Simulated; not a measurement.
In doubt: one-shot GW on d or f shells is unsure, so the values of those runs are not to be relied on.

CuCl (Nantokite), computed twice by G0W0.

The database entry behind the starting cell differs from later determinations by our own check (0.1 to 0.3 % short, probably kX units), so it need not match the best structure at ambient conditions.

The structure is cubic, space group F-43m (No. 216). The conventional cell has a = 5.406 Å, b = 5.406 Å, c = 5.406 Å, α = 90.00°, β = 90.00°, γ = 90.00°. Nearest to Cu lie 4 Cl at 2.34 Å. Cl has 4 Cu at 2.34 Å nearest. Farther neighbours and most contacts between anions are not listed.

```yaml
crystal:
  lattice:
    - [0.00000, 2.70285, 2.70285]
    - [2.70285, 0.00000, 2.70285]
    - [2.70285, 2.70285, 0.00000]
  atoms:
    - { symbol: Cu, position: [0.00000, 0.00000, 0.00000] }
    - { symbol: Cl, position: [0.25000, 0.25000, 0.25000] }
```

The cell and positions come from the Crystallography Open Database and are kept as given unless a step says otherwise.

The first (start PBE, 6×6×6 mesh, 117 empty bands, screening to 120 eV, PAW set soft_1 files; 1 × NVIDIA H100 80GB HBM3 (shared by 6 runs) with 3 threads of AMD EPYC 7R13 (Zen 3), shared host) gave, on its mesh: starting gap 0.54 eV, G0W0 gap 1.66 eV, RPA ε∞ (mean) 7.18, 20 s.

The second gave: starting gap 0.54 eV, G0W0 gap 1.52 eV, RPA ε∞ (mean) 7.18, 22 s.

**Question.** What was changed in the input? Choose among start, files, mesh, bands and cutoff, frequency model or another key.

Changed: frequency model from contour deformation to plasmon pole. The starting gap stayed, which rules out the functional and points to the GW step. Other changes could give like numbers; this is the one that was made.

Limits: not at the basis limit; d shell near the gap, gap tends to lie low; coarse k mesh.

[Paths, hosts, dates, memory and timing lines, banners, echoed tables and standing remarks are left out of the program output.]

[Logs are printed without paths, hosts, clocks, repeated set-up lines and the standing remarks that a program may print on its own settings, such as how far it seeks lower states.]

[Runs of the session that timed out or met a known fault of the program may be left out.]

[Cells called generated may have been cut or substituted from an entry of the Crystallography Open Database or the Materials Project.]

[Hosts, paths, dates, database ids (printed as entryN), source tags and the programs' standing remarks are cut or masked in the printed files.]
